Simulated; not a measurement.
# CaMgBr4 (model structure): convergence and level of theory in optics, part 2 of 2

How far do the settings move the optical read-outs of CaMgBr4 (model structure)? The structure is a model built here, which may or may not match a known phase. It was built so: 1 of the 2 Ca atoms of the cell replaced by Mg in the P4_2/mnm structure of CaBr2.

DFT, PBE, plane-wave PAW, default files, scalar-relativistic, independent-particle optical response without local fields.

So far, electronic dielectric constant ε∞, mean over x, y and z (by symmetry where fewer were run): step 3 (spectrum, PBE, no local fields) 3.66; step 4 (static response on the run's mesh, 3×3×4, PBE, local fields) 3.33.

**7. Line shape, Fermi-Dirac derivative**

Only the lines' width or shape changes, not the transitions.

Input file input.yaml:

```yaml
crystal:
  lattice:
    - [6.6767943564, 0.0110816164, 0.0]
    - [0.0110816164, 6.6767943564, 0.0]
    - [0.0, 0.0, 4.1568835396]
  atoms:
    - { symbol: Br, position: [0.209887289, 0.790112711, 0.5] }
    - { symbol: Br, position: [0.3133759295, 0.3133759295, 0.0] }
    - { symbol: Br, position: [0.6866240705, 0.6866240705, 0.0] }
    - { symbol: Br, position: [0.790112711, 0.209887289, 0.5] }
    - { symbol: Ca, position: [0.0, 0.0, 0.0] }
    - { symbol: Mg, position: [0.5, 0.5, 0.5] }
kpoints:
  mp_grid: { grid: [4, 4, 6] }
scf:
  occupations: { method: fixed }
hamiltonian:
  xc: pbe
  pseudopotentials: { kind: paw }
output:
  optics:
    e_range: [0, 25]
    de: 0.05
    sigma: 0.1
    scheme: fermi_dirac
    nscf_kmesh: { grid: [4, 4, 6] }
    bands: auto
```

Started as:

```
$ dft run input.yaml --threads 2 --pin off --max-ram 5120MiB --backend cpu --events-out ev --progress --plain --runs-dir out
```

Numbers of over 12 decimals in the logs are rounded to 6 here.

The program printed:

```text
[...]
Crystal: 6 atoms, lattice volume = 185.312 Å³
Basis set: ecut = 420 eV, 3589 PW (Γ)
Bands: 30, of which v1, the nominal top of the filled ones, is band 24 counted from 1 (23 counted from 0)
[...]
k-points: 28 of 96
[...]
SCF 1 converged in 9 iterations: F = -14883.771591 eV  dr2 = 2.58e-12
[...]
SCF converged after 9 iterations
Free energy (F): -14883.771591 eV
[...]
Fermi energy:    2.326761 eV
[...]
(head of the table of spectra)
# eps_inf(xx yy zz) = 3.628708 3.628708 3.720029
# eps_inf_bands = all
# eps_inf_summed_bands(xx yy zz) = 3.620818 3.620818 3.712264
# eps_inf_completed(xx yy zz) = 3.628708 3.628708 3.720029
# k_sum = mesh_cells
# eps2_relative_error = 0.0016
# eps_inf_relative_error = 0.0037
# f_sum_n_eff(xx yy zz) = 37.740567 37.740567 37.771505 of n_electrons = 48.000000
# f_sum_n_eff_momentum_only(xx yy zz) = 36.714673 36.714673 36.659936
# n_bands = 121
# n_bands_set_by = photon_energy
# valid_up_to_ev = 32.748557
# evaluated_top_ev = 113.000000
# all_electron_strengths = true
# band_completion = completed
# lanczos_steps = 6
# wanted_up_to_ev = 27.900000
# change_inside_cells = 0.0002 (estimated)
```

The job ended after 3 min (2 threads of Arm Neoverse N1, shared host; peak memory 1.6 GiB).

Numbers from this step:

```
electronic dielectric constant ε∞, mean over x, y and z (by symmetry where fewer were run)                                                          : 3.659
absorption onset, first axis (α over 10⁴ cm⁻¹, or the direct gap if that lies higher)                                                               : 3.652 eV
main peak of Im epsilon, first axis                                                                                                                 : 6.778 eV
centre of weight of the strongest loss peak in the window                                                                                           : 18.14 eV
photocurrent from vertical transitions in a film 500 nm thick on a perfect mirror (two passes), AM1.5G, no front reflection, all carriers collected : 0.3205 mA/cm²
least direct gap on the mesh                                                                                                                        : 3.361 eV
spectra valid up to                                                                                                                                 : 32.75 eV
electrons in the f-sum                                                                                                                              : 37.74
```

The Im ε, E ∥ x or y has structure finer than the step of the table below, so its rows give means over 1 eV, whole bins alone (the curve runs from 0 to 25 eV). Peaks (eV: height): base run 5.8: 4.77, 6.8: 6.06, 9.6: 4.14; line shape, Fermi-Dirac derivative 6.8: 5.61, 9.6: 4.01.

The runs together, line E ∥ x or y. Table of Im ε, E ∥ x or y by photon energy; means over each step:

```csv
photon energy (eV),base run,"line shape, Fermi-Dirac derivative"
2,0,0
3,4.0e-4,0.00423
4,0.364,0.367
5,1.43,1.52
6,4.19,4.15
7,5.20,5.14
8,4.23,4.22
9,3.42,3.45
10,3.73,3.71
11,2.97,2.98
12,2.25,2.23
13,1.57,1.58
14,1.11,1.11
15,0.917,0.917
16,0.767,0.766
17,0.622,0.624
18,0.527,0.527
19,0.451,0.450
20,0.339,0.341
21,0.289,0.287
22,0.204,0.205
23,0.172,0.172
24,0.145,0.147
```

ε∞ stays at 3.66, the least direct gap stays at 3.36 eV, the onset goes from 3.69 to 3.65 eV and the main peak hardly moves (6.772 to 6.778 eV), at about the same cost.

**8. Spin-orbit coupling**

Spin-orbit coupling splits p, d and f bands, most on heavy atoms, and doubles the states to solve for.

This step: DFT, PBE, plane-wave PAW, default files, with spin-orbit coupling, independent-particle optical response without local fields.

Edit input.yaml of step 7 so:

```diff
@@ -18,10 +18,12 @@
   xc: pbe
-  pseudopotentials: { kind: paw }
+  pseudopotentials: { kind: paw_fr }
+magnetization:
+  noncollinear: true
+  spin_orbit: true
 output:
   optics:
-    e_range: [0, 25]
+    e_range: [0, 15]
     de: 0.05
     sigma: 0.1
-    scheme: fermi_dirac
     nscf_kmesh: { grid: [4, 4, 6] }
-    bands: auto
+    bands: { spectra_wanted_up_to: 15 }
```

The program printed:

```text
[...]
Crystal: 6 atoms, lattice volume = 185.312 Å³
Basis set: ecut = 420 eV, 3589 PW (Γ)
Bands: 60, of which v1, the nominal top of the filled ones, is band 48 counted from 1 (47 counted from 0)
[...]
k-points: 28 of 96
[...]
SCF 1 converged in 13 iterations: F = -14885.282497 eV  dr2 = 9.66e-13
[...]
SCF converged after 13 iterations
Magnetization: |M| = 0.0000 μB,  M = (+0.0000, +0.0000, +0.0000) μB
[...]
Free energy (F): -14885.282497 eV
[...]
Fermi energy:    2.348604 eV
[...]
(head of the table of spectra)
# eps_inf(xx yy zz) = 3.633046 3.633046 3.725026
# eps_inf_bands = all
# eps_inf_summed_bands(xx yy zz) = 3.612065 3.612065 3.704299
# eps_inf_completed(xx yy zz) = 3.633046 3.633046 3.725026
# k_sum = mesh_cells
# eps2_relative_error = 0.0015
# eps_inf_relative_error = 0.0040
# f_sum_n_eff(xx yy zz) = 35.609901 35.609901 35.667547 of n_electrons = 48.000000
# f_sum_n_eff_momentum_only(xx yy zz) = 34.768108 34.768108 34.727329
# n_bands = 160
# n_bands_set_by = photon_energy
# valid_up_to_ev = 22.787158
# evaluated_top_ev = 100.700000
# all_electron_strengths = true
# band_completion = completed
# lanczos_steps = 7
# wanted_up_to_ev = 15.000000
# change_inside_cells = 0.0012 (estimated)
```

Run time: 33 min. Hardware: 2 threads; peak memory 3.5 GiB.

Read-outs, printed or worked out from the files:

```
electronic dielectric constant ε∞, mean over x, y and z (by symmetry where fewer were run)                                                          : 3.664
absorption onset, first axis (α over 10⁴ cm⁻¹, or the direct gap if that lies higher)                                                               : 3.586 eV
main peak of Im epsilon, first axis                                                                                                                 : 6.757 eV
photocurrent from vertical transitions in a film 500 nm thick on a perfect mirror (two passes), AM1.5G, no front reflection, all carriers collected : 0.3587 mA/cm²
least direct gap on the mesh                                                                                                                        : 3.340 eV
bands summed                                                                                                                                        : 160
spectra valid up to                                                                                                                                 : 22.79 eV
program's estimate of the k-sum error in Im epsilon                                                                                                 : 0.15 %
electrons in the f-sum                                                                                                                              : 35.61
```

The runs together, line E ∥ x or y. Table of Im ε, E ∥ x or y by photon energy; read off at these points:

```csv
photon energy (eV),base run,spin-orbit coupling
3.0,0,0
4.0,0.429,0.407
5.0,1.34,1.64
5.8,4.73,4.54
6.0,4.24,3.73
6.8,6.05,5.68
7.0,5.08,4.98
7.5,5.14,4.86
8.0,4.46,4.46
9.0,3.35,3.46
9.6,4.11,3.94
10.0,3.52,3.51
11.0,3.04,2.96
12.0,2.25,2.19
13.0,1.73,1.68
14.0,1.10,1.12
15.0,0.932,0.935
16.0,0.790,-
17.0,0.617,-
18.0,0.516,-
19.0,0.449,-
20.0,0.330,-
21.0,0.300,-
22.0,0.198,-
23.0,0.174,-
24.0,0.145,-
25.0,0.289,-
```

ε∞ stays at 3.66, the least direct gap goes from 3.36 to 3.34 eV, the onset goes from 3.69 to 3.59 eV and the main peak goes from 6.77 to 6.76 eV, at 11 times the base run's time.

**9. Cost and result**

Missteps, static runs and runs along another axis are left out of this table.

Times are for 2 threads of Arm Neoverse N1, shared host. Results by setting:

```csv
no.,run,"electronic dielectric constant ε∞, mean over x, y and z (by symmetry where fewer were run)","absorption onset, first axis (α over 10⁴ cm⁻¹, or the direct gap if that lies higher) (eV)",least direct gap on the mesh (eV),"main peak of Im epsilon, first axis (eV)",time,memory (GiB)
1,spectrum,3.658,3.694,3.361,6.772,2.9 min,1.6
2,functional r2SCAN,3.319,4.433,4.083,7.521,5.2 min,2.1
3,"line shape, Fermi-Dirac derivative",3.659,3.652,3.361,6.778,3 min,1.6
4,spin-orbit coupling,3.664,3.586,3.340,6.757,33 min,3.5
```

**10. Summary of results**

| Property | Result |
| --- | --- |
| electronic dielectric constant ε∞, mean over x, y and z (by symmetry where fewer were run) (independent particles) | 3.66 |
| absorption onset, first axis (α over 10⁴ cm⁻¹, or the direct gap if that lies higher) | 3.69 eV |
| main peak of Im epsilon, first axis | 6.77 eV |
| centre of weight of the strongest loss peak in the window, first axis | 18.2 eV |
| photocurrent from vertical transitions in a film 500 nm thick on a perfect mirror (two passes), AM1.5G, no front reflection, all carriers collected | 0.223 mA/cm² |
| electronic dielectric constant ε∞, mean over x, y and z (by symmetry where fewer were run) (static response on the run's mesh, 3×3×4) | 3.33 |

What this shows: ε∞, missteps apart, moves most in “functional r2SCAN” (-9 %). It changes by under 1 % in “spin-orbit coupling” and “line shape, Fermi-Dirac derivative”. The absorption coefficient passes 10⁴ cm⁻¹ at 3.69 eV, in the ultraviolet, so the visible is passed. With local fields and the functional's kernel the static response is 3.33 against 3.66 for independent particles (-9 %). Across the runs of step 9 the electronic dielectric constant ε∞, mean over x, y and z (by symmetry where fewer were run) runs from 3.32 (functional r2SCAN) to 3.66 (spin-orbit coupling), while the wall time spans a factor of 11. In the base spectrum excitons and phonon-assisted transitions are missing, and so are local fields; PBE gaps are as a rule too small, which pulls the onset down and ε∞ up. In the base run ε includes the program's bounded estimate of what the bands above those summed add.

[Logs are printed without paths, hosts, clocks, repeated set-up lines and the standing remarks that a program may print on its own settings, such as how far it seeks lower states.]

[Hosts, paths, dates, database ids (printed as entryN), source tags and the programs' standing remarks are cut or masked in the printed files.]
